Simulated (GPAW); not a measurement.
# MgCr2O4 (Fd-3m): the Cr K absorption edge

What does one-electron theory with a core hole give for the Cr K edge of MgCr2O4 (Fd-3m)?

Method: X-ray absorption from dipole matrix elements to empty bands, plane-wave PAW LDA+U, in GPAW 26.7.0.

### 1. The starting structure

Symmetry: Fd-3m, No. 227, cubic system. The conventional cell has a = 8.329 Å, b = 8.329 Å, c = 8.329 Å, α = 90.00°, β = 90.00°, γ = 90.00°. Nearest to Cr lie 6 O at 1.99 Å. Nearest to Mg lie 4 O at 1.97 Å. O has 1 Mg at 1.97 Å and 3 Cr at 1.99 Å nearest. Farther neighbours and most contacts between anions are not listed.

As a file:

```cif
data_structure
_symmetry_space_group_name_H-M 'Fd-3m:1'
_symmetry_Int_Tables_number 227
_cell_length_a 8.3288
_cell_length_b 8.3288
_cell_length_c 8.3288
_cell_angle_alpha 90.000
_cell_angle_beta 90.000
_cell_angle_gamma 90.000
_cell_volume 577.76
loop_
_atom_site_label
_atom_site_type_symbol
_atom_site_symmetry_multiplicity
_atom_site_Wyckoff_symbol
_atom_site_fract_x
_atom_site_fract_y
_atom_site_fract_z
_atom_site_occupancy
Cr1 Cr 16 d 0.37500 0.62500 0.37500 1
Mg1 Mg 8 a 0.25000 0.25000 0.25000 1
O1 O 32 e 0.11371 0.11371 0.38628 1
```

### 2. Ground state of the crystal

The ground state comes first: it tells whether the system has a gap, which decides how the excited electron is treated.

scf.py

```python
import numpy as np
from ase import Atoms
from ase.parallel import parprint, paropen
from gpaw import GPAW, PW, FermiDirac, Mixer, MixerDif, setup_paths
from gpaw.test import gen
setup_paths.insert(0, '.')
gen('Cr', name='nch1s', xcname='LDA', corehole=(1, 0, 0), write_xml=True)
from gpaw.mpi import world
world.barrier()

atoms = Atoms('Cr4Mg2O8',
    cell=[[0, 4.1644, 4.1644],
     [4.1644, 0, 4.1644],
     [4.1644, 4.1644, 0]],
    scaled_positions=[[0.125, 0.625, 0.125],
     [0.125, 0.125, 0.625],
     [0.625, 0.125, 0.125],
     [0.125, 0.125, 0.125],
     [0.75, 0.75, 0.75],
     [0.5, 0.5, 0.5],
     [0.886285, 0.886285, 0.341145],
     [0.363715, 0.908855, 0.363715],
     [0.886285, 0.886285, 0.886285],
     [0.908855, 0.363715, 0.363715],
     [0.886285, 0.341145, 0.886285],
     [0.363715, 0.363715, 0.908855],
     [0.341145, 0.886285, 0.886285],
     [0.363715, 0.363715, 0.363715]],
    magmoms=[3.0, -3.0, 3.0, -3.0, 0.0, 0.0, 0.0, 0.0, 0.0, 0.0, 0.0, 0.0, 0.0, 0.0],
    pbc=True)
atoms.calc = calc = GPAW(legacy_gpaw=True, mode=PW(500, force_complex_dtype=True), xc='LDA', setups={'Cr': ':d,3', 0: 'nch1s:d,3'},
    kpts={'size': (3, 3, 3), 'gamma': True}, occupations=FermiDirac(0.05),
    charge=0, mixer=MixerDif(0.05, 8, 50), maxiter=150,
    convergence={'density': 0.0001, 'eigenstates': 1e-6}, txt='scf.txt')
energy = atoms.get_potential_energy() + calc.get_reference_energy()
ef = calc.get_fermi_level()
out = dict(energy=energy, fermi=ef, forces=atoms.get_forces().tolist(), magmoms=atoms.get_magnetic_moments().tolist())
parprint(f'all-electron energy {energy:.4f} eV, Fermi level {ef:.4f} eV')
ev = np.array([[calc.get_eigenvalues(k, s) for k in range(len(calc.get_ibz_k_points()))] for s in range(calc.get_number_of_spins())])
out['homo'], out['lumo'], out['counts'] = ev[ev < ef].max(), ev[ev > ef].min(), sorted(set((ev < ef).sum((0, 2)).tolist()))
out['filled'] = (ev[:, 0] < ef).sum(1).tolist()
import json
with paropen('out.json', 'w') as f:
    json.dump(out, f)
```

Command:

```
$ OMP_NUM_THREADS=1 mpirun -n 4 gpaw python scf.py
```

Numbers of over 12 decimals in the logs are rounded to 6 here.

What it wrote:

```text
Input parameters:
  convergence: {density: 0.0001,
                eigenstates: 1e-06}
  kpts: {gamma: True,
         size: (3, 3, 3)}
  maxiter: 150
  mixer: {backend: pulay,
          beta: 0.05,
          method: difference,
          nmaxold: 8,
          weight: 50}
  mode: {ecut: 500.0,
         force_complex_dtype: True,
         name: pw}
  occupations: {fixmagmom: False,
                name: fermi-dirac,
                width: 0.05}
  setups: {0: nch1s:d,3,
           Cr: :d,3}

Initialize ...

[... PAW data sets ...]

Reference energy: -141184.458038  # eV

Spin-polarized calculation.
Initial magnetic moment: 0.000000

[... convergence settings ...]
Symmetries present (total): 2
  [... symmetry matrices ...]

27 k-points: 3 x 3 x 3 Monkhorst-Pack grid
10 k-points in the irreducible part of the Brillouin zone
       k-points in crystal coordinates                weights
   0:     0.00000000    0.00000000    0.00000000          1/27
   1:     0.00000000    0.33333333    0.00000000          2/27
   2:     0.33333333   -0.33333333    0.00000000          2/27
   3:     0.33333333   -0.33333333    0.33333333          4/27
   4:     0.33333333    0.00000000   -0.33333333          4/27
   5:     0.33333333    0.00000000    0.00000000          2/27
   6:     0.33333333    0.00000000    0.33333333          4/27
   7:     0.33333333    0.33333333   -0.33333333          2/27
   8:     0.33333333    0.33333333    0.00000000          2/27
   9:     0.33333333    0.33333333    0.33333333          4/27

Wave functions: Plane wave expansion
  Cutoff energy: 500.000 eV
  Number of coefficients (min, max): 3655, 3695
  Pulay-stress correction: 0.000000 eV/Ang^3 (de/decut=0.000000)
  Using FFTW library
  Wavefunction extrapolation:
    Improved wavefunction reuse through dual PAW basis

Occupation numbers: Fermi-Dirac:
  width: 0.0500  # eV

Eigensolver
   Davidson(niter=2)

Densities:
  Coarse grid: 32*32*32 grid
  Fine grid: 64*64*64 grid
  Total Charge: 0.000000

Density mixing:
  Method: difference
  Backend: pulay
  Linear mixing parameter: 0.05
  old densities: 8
  Width of damping distribution: 1.1
  Damping of long wavelength oscillations: 50

[... Hamiltonian set-up ...]
Number of atoms: 14
Number of atomic orbitals: 84
Number of bands in calculation: 60
Number of valence electrons: 92
Bands to converge: occupied

... initialized

Initializing position-dependent things.

Density initialized from atomic densities
Creating initial wave functions:
  60 bands from LCAO basis set

                          O
                   O
                       Mg
                     O
              O          O
                  O
                Mg  O
        Cr
             O
            Cr
             Cr
       Cr

Atomic positions and initial magnetic moments

Positions:
   0 Cr     3.123300    1.041100    3.123300    ( 0.0000,  0.0000,  3.0000)
   1 Cr     3.123300    3.123300    1.041100    ( 0.0000,  0.0000, -3.0000)
   2 Cr     1.041100    3.123300    3.123300    ( 0.0000,  0.0000,  3.0000)
   3 Cr     1.041100    1.041100    1.041100    ( 0.0000,  0.0000, -3.0000)
   4 Mg     6.246600    6.246600    6.246600    ( 0.0000,  0.0000,  0.0000)
   5 Mg     4.164400    4.164400    4.164400    ( 0.0000,  0.0000,  0.0000)
   6 O      5.111509    5.111509    7.381691    ( 0.0000,  0.0000,  0.0000)
[...]
11 O      5.299491    5.299491    3.029309    ( 0.0000,  0.0000,  0.0000)
  12 O      7.381691    5.111509    5.111509    ( 0.0000,  0.0000,  0.0000)
  13 O      3.029309    3.029309    3.029309    ( 0.0000,  0.0000,  0.0000)

Unit cell:
           periodic     x           y           z      points  spacing
  1. axis:    yes    0.000000    4.164400    4.164400    32     0.1503
  2. axis:    yes    4.164400    0.000000    4.164400    32     0.1503
[...]
iter:  21  -117.358882c  -4.82  -4.07c   +0.0000
iter:  22  -117.358914c  -5.00  -4.04c   +0.0000
[...]
iter:  27  -117.358998c  -5.41  -3.68    -0.0000
iter:  28  -117.358965c  -5.52  -3.61    -0.0000
iter:  29  -117.358953c  -5.50  -3.81    -0.0000
iter:  30  -117.358956c  -5.99  -4.17c   -0.0000
iter:  31  -117.358955c  -6.29c -4.32c   -0.0000

Converged after 31 iterations.

Dipole moment: (-4.598477, -4.598477, -4.598476) |e|*Ang

Total magnetic moment: (0.000000, 0.000000, -0.000000)
Local magnetic moments:
   0 Cr ( 0.000000,  0.000000,  2.799438)
   1 Cr ( 0.000000,  0.000000, -2.799439)
   2 Cr ( 0.000000,  0.000000,  2.799438)
   3 Cr ( 0.000000,  0.000000, -2.799439)
   4 Mg ( 0.000000,  0.000000, -0.000000)
   5 Mg ( 0.000000,  0.000000, -0.000000)
   6 O  ( 0.000000,  0.000000, -0.003043)
   7 O  ( 0.000000,  0.000000,  0.003044)
   8 O  ( 0.000000,  0.000000, -0.003043)
   9 O  ( 0.000000,  0.000000,  0.003044)
  10 O  ( 0.000000,  0.000000,  0.003044)
  11 O  ( 0.000000,  0.000000, -0.003043)
  12 O  ( 0.000000,  0.000000,  0.003044)
  13 O  ( 0.000000,  0.000000, -0.003043)

Energy contributions relative to reference atoms: (reference = -141184.458038)

Kinetic:        +35.199628
Potential:      -50.400630
External:        +0.000000
XC:            -102.722227
Entropy (-ST):   -0.000000
Local:           +0.564274
SIC:             +0.000000
--------------------------
Free energy:   -117.358955
Extrapolated:  -117.358955

Spin contamination: 6.266670 electrons
Showing only first 2 kpts
                      Up                     Down
 Kpt  Band  Eigenvalues  Occupancy  Eigenvalues  Occupancy
  0    44      4.26445    1.00000      4.26444    1.00000
  0    45      4.42643    1.00000      4.42641    1.00000
  0    46      9.05257    0.00000      9.05257    0.00000
  0    47      9.14789    0.00000      9.14789    0.00000

  1    44      4.65573    1.00000      4.52047    1.00000
  1    45      4.67388    1.00000      4.68757    1.00000
  1    46      8.90659    0.00000      8.97029    0.00000
  1    47      9.13481    0.00000      9.17987    0.00000

Fermi level: 6.83639

Gap: 3.486 eV
Transition (v -> c):
  (s=0, k=8, n=45, [0.33, 0.33, 0.00]) -> (s=1, k=8, n=46, [0.33, 0.33, 0.00])
No difference between direct/indirect transitions

Forces in eV/Ang:
  0 Cr   -0.00000    0.00000    0.00000
  1 Cr    0.00000    0.00000    0.00000
  2 Cr   -0.00000    0.00000    0.00000
  3 Cr   -0.00000   -0.00000    0.00000
  4 Mg   -0.00000    0.00000   -0.00004
  5 Mg    0.00000   -0.00000    0.00004
  6 O     0.01165    0.01165   -0.07077
[...]
11 O    -0.01165   -0.01165    0.07077
 12 O    -0.01155    0.01155    0.07072
 13 O     0.01165    0.01165    0.07077
Scalar-relativistic atomic LDA calculation for Cr (Chromium, Z=24)
Core hole in 1s state (1s occupation: 2.0)
600 radial gridpoints.
|------------------------------------------------|
|------------------------------------------------|
[... the atom generator's iteration count ...]

Energy contributions:
-------------------------
Kinetic:    +1058.194946
XC:           -46.517652
Potential:  -2060.013581
-------------------------
Total:      -1048.336286

state      eigenvalue         ekin         rmax
-----------------------------------------------
1s^2.0 :  -215.532409   281.832301        0.042
2s^2.0 :   -24.450498    50.200966        0.244
2p^6.0 :   -20.590977    48.976202        0.198
3s^2.0 :    -2.702675    10.611740        0.777
3p^6.0 :    -1.666623     9.106914        0.797
3d^5.0 :    -0.114964     4.705858        0.835
4s^1.0 :    -0.154007     0.876944        2.730
4p^0.0 :    -0.039650     0.386907        3.868
-----------------------------------------------
(units: Bohr and Hartree)

Generating PAW setup
Kinetic energy of the core from tauc = 1040.384820
Cutoffs:
rc(s)=2.200
rc(p)=2.300
rc(d)=2.100
rc(vbar)=1.890
rc(comp)=2.100
rc(nct)=2.300

Kinetic energy of the core states: 1033.788711
Charge: 0.0
Core electrons: 18.0
Valence electrons: 6.0
Pseudo-core charge: 1.324209
Shape function alpha=2.268
Pseudo-electron charge 4.718985
state    eigenvalue         norm
--------------------------------
4s(1) :    -0.154007     0.993509
*s    :     0.845993
4p(0) :    -0.039650     0.992526
*p    :     0.960350
3d(5) :    -0.114964     0.480253
*d    :     0.885036
--------------------------------

Diagonalizing with gridspacing h=0.050

state   all-electron     PAW
-------------------------------
4s:      -0.154007    -0.154060
4p:      -0.039650    -0.039593
3d:      -0.114964    -0.115423
*f:                    0.067009
-------------------------------
all-electron energy -141301.8170 eV, Fermi level 6.8364 eV
```

The job ended after 68 s (4 MPI ranks of Intel Xeon Platinum 8259CL at 2.50GHz (Skylake/Cascade Lake), shared host; peak memory 0.35 GiB).

The mesh shows a gap of 3.49 eV, so the hole is first treated in a charged cell, without the excited electron.

Site moments (μB): 2.80, -2.80, 2.80, -2.80, 0.00, 0.00, 0.00, 0.00, 0.00, 0.00, 0.00, 0.00, 0.00, 0.00.

### 3. Reference energy of the cell

The photon energy needs a difference of total energies, so the cell and mesh of the coming hole run are first run without a hole.

scf.py, as its differences from that of step 2:

```diff
@@ -31,3 +31,3 @@
 atoms.calc = calc = GPAW(legacy_gpaw=True, mode=PW(500, force_complex_dtype=True), xc='LDA', setups={'Cr': ':d,3', 0: 'nch1s:d,3'},
-    kpts={'size': (3, 3, 3), 'gamma': True}, occupations=FermiDirac(0.05),
+    kpts={'size': (4, 4, 4), 'gamma': True}, occupations=FermiDirac(0.02),
     charge=0, mixer=MixerDif(0.05, 8, 50), maxiter=150,
```

What it wrote:

```text
Input parameters:
  convergence: {density: 0.0001,
                eigenstates: 1e-06}
  kpts: {gamma: True,
         size: (4, 4, 4)}
  maxiter: 150
  mixer: {backend: pulay,
          beta: 0.05,
          method: difference,
          nmaxold: 8,
          weight: 50}
  mode: {ecut: 500.0,
         force_complex_dtype: True,
         name: pw}
  occupations: {fixmagmom: False,
                name: fermi-dirac,
[...]
*s    :     0.845993
4p(0) :    -0.039650     0.992526
*p    :     0.960350
3d(5) :    -0.114964     0.480253
*d    :     0.885036
--------------------------------

Diagonalizing with gridspacing h=0.050

state   all-electron     PAW
-------------------------------
4s:      -0.154007    -0.154060
4p:      -0.039650    -0.039593
3d:      -0.114964    -0.115423
*f:                    0.067009
-------------------------------
all-electron energy -141301.7606 eV, Fermi level 6.2471 eV
[key lines of the parts left out:]
Converged after 30 iterations.
Dipole moment: (-4.598101, -4.598101, -4.598098) |e|*Ang
Free energy:   -117.302565
Fermi level: 6.24713
```

Elapsed: 2.1 min, on 4 MPI ranks; peak memory 0.47 GiB; 8.4 min of CPU time.

Reference energy: -141301.761 eV with the cores included.

[end of part 1 of 2]

[Banner, clock and machine lines of the logs are left out without a mark of their own.]

[Logs are printed without paths, hosts, clocks, repeated set-up lines and the standing remarks that a program may print on its own settings, such as how far it seeks lower states.]

[Hosts, paths, dates, database ids (printed as entryN), source tags and the programs' standing remarks are cut or masked in the printed files.]

[Lists of maxima count a maximum above −3 eV only where it reaches 4 % of the highest in the window and stands out from its surroundings by 2 % of it (1.5 % where it reaches 55 %); shoulders and weaker maxima are passed over, and of the rest the first, up to two pre-edge ones and the few strongest are named.]
